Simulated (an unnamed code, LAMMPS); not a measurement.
# Liquid HfO2 at 3173 K (129 atoms): from LDA to hybrid functionals

Aim: see how levels and forces of liquid HfO2 at 3173 K (129 atoms) change from semilocal to hybrid functionals, and at what cost.

Method: Kohn-Sham DFT, PBE, PAW (set soft_2), plane waves, in the unnamed code.

Measured values to set the calculation against. A levitated bead of pure HfO2 was melted with a laser at 3173 K and the Hf-O distance was read from the X-ray pair distribution function (“The Structure of Liquid and Amorphous Hafnia”, 2017, PMC5706237): nearest Hf–O distance 2.05 Å at 3173 K; nearest Hf–Hf distance 3.67 Å at 3173 K; number of O about Hf 7 at 3173 K (by X-ray diffraction, two-Gaussian fit to T_X(r)).

Report form: the programs' logs are mostly left out.

## (1) The structure

The cell holds 129 atoms: 43 Hf and 86 O. Its edges and angles: a = 12.261 Å, b = 12.261 Å, c = 12.261 Å, α = 90.0°, β = 90.0°, γ = 90.0°. 129 atoms (43 Zr, 86 O) placed at random at 4.77 g/cm³, melted at 4500 K for 20 ps at fixed volume with the Morse and Coulomb pair potential with partial charges (Pedone, Malavasi, Menziani, Cormack and Segre, J. Phys. Chem. B 110, 11780 (2006)). Snapshot at the end of a hold of 20 ps at 3173 K and fixed volume. Then Zr was replaced by Hf (the potential has no terms for the new elements, so the cell is a start for a DFT relaxation).

Before any run, some limits are plain. The network of bonds at the start is that of the classical potential that made the cell, and needn't be the one that DFT or experiment would give. Sampling is at Γ alone, for a cell whose shortest periodic width is 12 Å. No spin–orbit coupling is included, so levels derived from the heavy atoms are approximate.

## (2) How the cell was made

A classical potential supplies the starting structure, since it reaches far longer times than DFT.

This step: classical MD, Morse and Coulomb pair potential with partial charges (Pedone, Malavasi, Menziani, Cormack and Segre, J. Phys. Chem. B 110, 11780 (2006)) (LAMMPS 22 Jul 2025 - Update 4).

in.lmp reads:

```
# melt-quench of Zr43O86
units metal
atom_style charge
boundary p p p
region box block 0 12.2605 0 12.2605 0 12.2605
create_box 2 box
mass 1 91.2240   # Zr
mass 2 15.9990   # O
create_atoms 1 random 43 32367 NULL overlap 1.5 maxtry 2000
create_atoms 2 random 86 32374 NULL overlap 1.5 maxtry 2000
pair_style hybrid/overlay pedone 5.5 coul/long 8.0
pair_coeff * * coul/long
pair_coeff 1 2 pedone 0.206237 2.479675 2.436997 1   # Zr-O
pair_coeff 2 2 pedone 0.042395 1.379316 3.618701 22   # O-O
set type 1 charge 2.4
set type 2 charge -1.2
kspace_style pppm 1.0e-4
neigh_modify delay 0 every 1 check yes
thermo_style custom step time temp pe press density
thermo_modify norm yes
timestep 0.002
thermo 100
min_style cg
minimize 1e-4 1e-4 200 2000
reset_timestep 0
velocity all create 4500 32368 mom yes dist gaussian
fix lim all nve/limit 0.05
fix lan all langevin 4500 4500 0.2 32369 zero yes
thermo 500
run 1000 post no
unfix lim
unfix lan
thermo 1666
fix md all nvt temp 4500 4500 0.2
run 10000 post no
unfix md
thermo 1666
fix md all nvt temp 4500 3173 0.2
run 5000 post no
unfix md
compute msd all msd com yes
thermo 2500
fix md all nvt temp 3173 3173 0.2
run 10000 post no
print "== T3173: mean square displacement over the hold $(c_msd[4]:%.2f) A^2"
unfix md
uncompute msd
write_dump all custom T3173.dump id type xs ys zs modify sort id
```

Launch:

```console
$ lmp -in in.lmp -log none -nocite
```

## (3) Plane-wave single point

This run is the reference for what follows, at a cutoff of 420 eV.

input.yaml reads:

```yaml
crystal:
  lattice:
    - [12.2605, 0.0, 0.0]
    - [0.0, 12.2605, 0.0]
    - [0.0, 0.0, 12.2605]
  atoms:
    - { symbol: Hf, position: [0.2232, 0.04403, 0.95564] }
    - { symbol: Hf, position: [0.77941, 0.00183, 0.04293] }
    - { symbol: Hf, position: [0.0466, 0.16772, 0.08012] }
    - { symbol: Hf, position: [0.37264, 0.41479, 0.15688] }
    - { symbol: Hf, position: [0.20918, 0.34344, 0.65773] }
    - { symbol: Hf, position: [0.40713, 0.16528, 0.25952] }
    - { symbol: Hf, position: [0.84973, 0.70416, 0.89813] }
    - { symbol: Hf, position: [0.52526, 0.65665, 0.23338] }
    - { symbol: Hf, position: [0.77295, 0.14164, 0.5895] }
    - { symbol: Hf, position: [0.896, 0.94027, 0.78451] }
    - { symbol: Hf, position: [0.03763, 0.47214, 0.79228] }
    - { symbol: Hf, position: [0.19687, 0.95107, 0.64616] }
    - { symbol: Hf, position: [0.52455, 0.14393, 0.79023] }
    - { symbol: Hf, position: [0.14111, 0.36407, 0.3295] }
    - { symbol: Hf, position: [0.18579, 0.03065, 0.34577] }
    - { symbol: Hf, position: [0.30373, 0.68013, 0.49706] }
    - { symbol: Hf, position: [0.41046, 0.16991, 0.54958] }
    - { symbol: Hf, position: [0.61388, 0.56489, 0.95581] }
    - { symbol: Hf, position: [0.79736, 0.7715, 0.52165] }
    - { symbol: Hf, position: [0.60157, 0.28711, 0.07331] }
    - { symbol: Hf, position: [0.31153, 0.78534, 0.15026] }
    - { symbol: Hf, position: [0.6085, 0.36046, 0.78479] }
    - { symbol: Hf, position: [0.49584, 0.01332, 0.03403] }
    - { symbol: Hf, position: [0.40475, 0.40254, 0.43596] }
    - { symbol: Hf, position: [0.8701, 0.37586, 0.26939] }
    - { symbol: Hf, position: [0.02753, 0.80801, 0.38685] }
    - { symbol: Hf, position: [0.32688, 0.59664, 0.8227] }
    - { symbol: Hf, position: [0.64028, 0.29376, 0.36054] }
    - { symbol: Hf, position: [0.5522, 0.61768, 0.5985] }
    - { symbol: Hf, position: [0.88248, 0.24613, 0.79525] }
    - { symbol: Hf, position: [0.60546, 0.91225, 0.30731] }
    - { symbol: Hf, position: [0.85598, 0.41066, 0.99718] }
    [... 91 atom lines left out ...]
    - { symbol: O, position: [0.21674, 0.4784, 0.75005] }
    - { symbol: O, position: [0.16872, 0.49427, 0.21481] }
    - { symbol: O, position: [0.31236, 0.32792, 0.28915] }
    - { symbol: O, position: [0.31686, 0.11684, 0.40416] }
    - { symbol: O, position: [0.94338, 0.26381, 0.97322] }
    - { symbol: O, position: [0.52519, 0.27231, 0.89842] }
kpoints:
  mp_grid: { grid: [1, 1, 1] }
hamiltonian:
  xc: pbe
scf:
  occupations: { method: fermi_dirac, width: 0.273 }
output:
  forces: true
  stress: true
  populations: true
  dos:
    method: { smearing: { sigma: 0.08 } }
    de: 0.1
    projected: { site_lists: { Hf: [Hf], O: [O] } }
  eigenvalues: true
  write_density: true
  write_potential: true
  volumetric_format: npy
```

Launch:

```console
$ dft run input.yaml --threads 6 --pin off --max-ram 102400MiB --backend cuda --events-out ev --progress --plain --runs-dir out
```

Elapsed: 6.2 s, on 1 × NVIDIA H100 80GB HBM3 with 6 threads of AMD EPYC 7R13 (Zen 3), shared host; peak memory 1.4 GiB; 9.8 s of CPU time.

That memory is the host's; the program planned up to 6.7 GiB on the GPU.

Read from the output:

- free energy: -724979.8748 eV
- free energy per atom: -5619.9990 eV/atom
- SCF cycles: 13
- pressure: -9.357 GPa
- r.m.s. force component: 1.403 eV/Å
- longest force: 6.029 eV/Å
- Fermi energy: 12.34 eV
- gap (highest filled to lowest empty level): 1.536 eV
- levels partly filled by over 2 per cent: 5
- spilling of the projection: 0.002912

The r.m.s. force component of 1.4 eV/Å and the pressure of -9.4 GPa set the scale for the differences below.

## (4) Functional HSE06

HSE06 mixes in a quarter of exact exchange at short range, which counters self-interaction, at a higher cost.

This step: Kohn-Sham DFT, HSE06, PAW (set soft_2), plane waves (unnamed code).

Changes to input.yaml since step 3:

```diff
@@ -10,3 +10,3 @@
 hamiltonian:
-  xc: pbe
+  xc: hse06
 scf:
@@ -22,4 +22 @@
   eigenvalues: true
-  write_density: true
-  write_potential: true
-  volumetric_format: npy
```

Run time: 2.4 min. Hardware: 1 × NVIDIA H100 80GB HBM3 with 6 threads; peak memory 9.3 GiB; 11 min of CPU time.

That memory is the host's; the program planned up to 9.5 GiB on the GPU.

The program notes that the exchange threshold is loose for the stress and the SCF threshold is loose for the stress.

Forces differ from the reference by 199 meV/Å r.m.s., 14 % of their size; the pressure by -4.7 GPa and the gap by +0.97 eV. It took 2.4 min and 37 cycles; the reference's time can't be set against it, since the two runs asked for unlike analyses.

Read from the output:

- free energy: -724976.5767 eV
- free energy per atom: -5619.9735 eV/atom
- SCF cycles: 37
- pressure: -14.04 GPa
- r.m.s. force component: 1.508 eV/Å
- longest force: 6.267 eV/Å
- Fermi energy: 12.1 eV
- gap (highest filled to lowest empty level): 2.508 eV
- spilling of the projection: 0.003288

Length of the force by element and coordination:

```csv
element,coordination,atoms,mean length of the force (eV/Å),spread,least,most
Hf,all,43,2.77,1.20,0.660,5.17
Hf,5,3,2.87,0.957,1.51,3.57
Hf,6,22,2.76,1.21,0.660,4.64
Hf,7,16,2.71,1.29,0.937,5.17
Hf,8,2,3.24,0.346,2.90,3.59
O,all,86,2.12,1.08,0.471,6.27
O,2,7,2.49,1.04,1.06,4.05
O,3,55,2.07,1.16,0.471,6.27
O,4,24,2.14,0.861,0.473,3.63
```

Löwdin charges by element and coordination (they lack the spilled electrons, 0.042 e an atom on average):

```csv
element,coordination,atoms,mean charge (e),spread,least,most
Hf,all,43,1.61,0.0743,1.41,1.74
Hf,5,3,1.63,0.0697,1.55,1.72
Hf,6,22,1.60,0.0879,1.41,1.74
Hf,7,16,1.64,0.0466,1.55,1.71
Hf,8,2,1.61,0.0279,1.58,1.63
O,all,86,-0.745,0.0428,-0.871,-0.664
O,2,7,-0.754,0.0448,-0.811,-0.664
O,3,55,-0.74,0.0439,-0.818,-0.667
O,4,24,-0.754,0.0374,-0.871,-0.678
```

Density of states as counts of states in windows of 1 eV (from the Fermi level), total and the larger projections:

```csv
from (eV),to (eV),total,O p,Hf d
-14,-13,0.5,0.0,0.0
-13,-9,0.0,0.0,0.0
-9,-8,19.9,14.3,3.9
-8,-7,57.6,42.1,11.8
-7,-6,85.3,64.7,16.2
-6,-5,96.7,77.6,14.4
-5,-4,100.5,85.3,11.1
-4,-3,88.4,78.7,6.7
-3,-2,54.3,49.3,3.4
-2,-1,13.3,12.2,0.7
-1,1,0.0,0.0,0.0
1,2,12.3,1.4,9.1
2,3,49.6,5.3,39.0
3,4,72.7,7.9,56.5
4,5,87.9,10.8,65.0
```

The curve was stored every 0.10 eV, coarse against its broadening of 0.08 eV, so these counts are rough.

Between -26 and -14 eV lie 774 more states.

The stored curve holds about 1290 of the 1634 electrons; the rest, give or take the few that broadening carries across the Fermi level, lie in deeper levels below its range.

The levels nearest the highest filled one (over half full), pooled over k-points and spins:

```csv
level less the highest filled one (eV),occupation
-0.630,2.00
-0.582,2.00
-0.527,2.00
-0.296,1.99
-0.272,1.99
0,1.98
2.51,0.021
2.72,0.009
2.95,0.004
3.04,0.003
3.10,0.002
3.21,0.002
```

## (5) Functional r2SCAN (500 eV)

The meta-GGA r2SCAN uses the kinetic energy density as well as the density and its gradient. Besides, the cutoff goes from 420 to 500 eV.

This step: Kohn-Sham DFT, r2SCAN, PAW (set soft_2), plane waves (unnamed code).

Changes to input.yaml since step 4:

```diff
@@ -10,3 +10,3 @@
 hamiltonian:
-  xc: hse06
+  xc: r2scan
 scf:
```

The job ended after 7.1 s (1 × NVIDIA H100 80GB HBM3 with 6 threads; peak memory 1.5 GiB; 11 s of CPU time).

That memory is the host's; the program planned up to 7.9 GiB on the GPU.

Forces differ from the reference by 116 meV/Å r.m.s., 8.3 % of their size; the pressure by -4.7 GPa and the gap by +0.22 eV.

## (6) Functional LDA

LDA has no gradient correction and tends to overbind.

This step: Kohn-Sham DFT, LDA, PAW (set soft_2), plane waves (unnamed code).

Changes to input.yaml since step 5:

```diff
@@ -10,3 +10,3 @@
 hamiltonian:
-  xc: r2scan
+  xc: lda
 scf:
```

Wall time 5.2 s (1 × NVIDIA H100 80GB HBM3 with 6 threads); peak memory 1.5 GiB.

That memory is the host's; the program planned up to 6.8 GiB on the GPU.

Forces differ from the reference by 192 meV/Å r.m.s., 14 % of their size; the pressure by -9.7 GPa and the gap by -0.061 eV.

## (7) Functional PBE0

PBE0 mixes in a quarter of exact exchange at all ranges.

This step: Kohn-Sham DFT, PBE0, PAW (set soft_2), plane waves (unnamed code).

Changes to input.yaml since step 6:

```diff
@@ -10,3 +10,3 @@
 hamiltonian:
-  xc: lda
+  xc: pbe0
 scf:
```

The job ended after 2.5 min (1 × NVIDIA H100 80GB HBM3 with 6 threads; peak memory 9.3 GiB).

That memory is the host's; the program planned up to 9.5 GiB on the GPU.

Forces differ from the reference by 205 meV/Å r.m.s., 15 % of their size; the pressure by -4.7 GPa and the gap by +1.7 eV. It took 2.5 min and 38 cycles; the reference's time can't be set against it, since the two runs asked for unlike analyses.

## (8) Functional PBEsol

PBEsol restores the gradient expansion of exchange for slowly varying densities and usually gives shorter bonds in solids than PBE.

This step: Kohn-Sham DFT, PBEsol, PAW (set soft_2), plane waves (unnamed code).

Changes to input.yaml since step 7:

```diff
@@ -10,3 +10,3 @@
 hamiltonian:
-  xc: pbe0
+  xc: pbesol
 scf:
```

It took 7 s on 1 × NVIDIA H100 80GB HBM3 with 6 threads; peak memory 1.5 GiB.

That memory is the host's; the program planned up to 6.7 GiB on the GPU.

Forces differ from the reference by 98 meV/Å r.m.s., 7.0 % of their size; the pressure by -5.1 GPa and the gap by -0.032 eV.

## (9) Functional B3LYP

B3LYP mixes in a fifth of exact exchange at all ranges, with LYP correlation.

This step: Kohn-Sham DFT, B3LYP, PAW (set soft_2), plane waves (unnamed code).

Changes to input.yaml since step 8:

```diff
@@ -10,3 +10,3 @@
 hamiltonian:
-  xc: pbesol
+  xc: b3lyp
 scf:
```

Wall time 2.7 min (1 × NVIDIA H100 80GB HBM3 with 6 threads); peak memory 9.3 GiB.

That memory is the host's; the program planned up to 9.5 GiB on the GPU.

Forces differ from the reference by 178 meV/Å r.m.s., 13 % of their size; the pressure by -0.74 GPa and the gap by +1.3 eV. It took 2.7 min and 41 cycles; the reference's time can't be set against it, since the two runs asked for unlike analyses.

## (10) Other settings

Changed here: crystal.symmetry.detect = false, hamiltonian.pseudopotentials.kind = "nc" and scf.algorithm = "density_mixing".

This step: Kohn-Sham DFT, PBE, norm-conserving pseudopotentials, plane waves (unnamed code).

input.yaml reads:

```yaml
crystal:
  lattice:
    - [12.2605, 0.0, 0.0]
    - [0.0, 12.2605, 0.0]
    - [0.0, 0.0, 12.2605]
  atoms:
    [... the 129 atom lines of step 3 ...]
  symmetry: { detect: false }
kpoints:
  mp_grid: { grid: [1, 1, 1] }
hamiltonian:
  xc: pbe
  pseudopotentials: { kind: nc }
scf:
  occupations: { method: fermi_dirac, width: 0.273 }
  algorithm: density_mixing
output:
  forces: true
  stress: true
  populations: intrinsic
  dos:
    method: { smearing: { sigma: 0.15 } }
    de: 0.1
    projected: { site_lists: { Hf: [Hf], O: [O] } }
  eigenvalues: true
```

Elapsed: 15 s, on 1 × NVIDIA H100 80GB HBM3 with 6 threads; peak memory 2.7 GiB.

That memory is the host's; the program planned up to 19.2 GiB on the GPU.

Forces differ from the reference by 8.7 meV/Å r.m.s., 0.62 % of their size. It took 15 s and 17 cycles; the reference's time can't be set against it, since the two runs asked for unlike analyses.

## (11) Cost against change

Differences are against the plane-wave reference (Kohn-Sham DFT, PBE, PAW (set soft_2), plane waves), whose r.m.s. force component is 1.40 eV/Å. Times are for 1 × NVIDIA H100 80GB HBM3 with 6 threads of AMD EPYC 7R13 (Zen 3), shared host. The reference's time includes grids, which some other runs skip.

```csv
run,"Δ force, r.m.s. (meV/Å)",share of r.m.s. force (%),Δ pressure (GPa),Δ gap (eV),cycles,time,host memory (GiB),planned on the GPU (GiB)
reference,-,-,-,-,13,6.2 s,1.4,6.7
functional HSE06,199,14.2,-4.68,0.971,37,2.4 min,9.3,9.5
functional r2SCAN (500 eV),116,8.29,-4.69,0.222,12,7.1 s,1.5,7.9
functional LDA,192,13.6,-9.66,-0.0608,13,5.2 s,1.5,6.8
functional PBE0,205,14.6,-4.69,1.69,38,2.5 min,9.3,9.5
functional PBEsol,98.0,6.98,-5.15,-0.0316,13,7 s,1.5,6.7
functional B3LYP,178,12.7,-0.738,1.28,41,2.7 min,9.3,9.5
"crystal.symmetry.detect = false, hamiltonian.pseudopotentials.kind = "nc" and scf.algorithm = "density_mixing"",8.71,0.620,0.009,-0.0017,17,15 s,2.7,19
```

(Part 1 of 2 ends here.)

[Logs are printed without paths, hosts, clocks, repeated set-up lines and the standing remarks that a program may print on its own settings, such as how far it seeks lower states.]

[Hosts, paths, dates, database ids (printed as entryN), source tags and the programs' standing remarks are cut or masked in the printed files.]
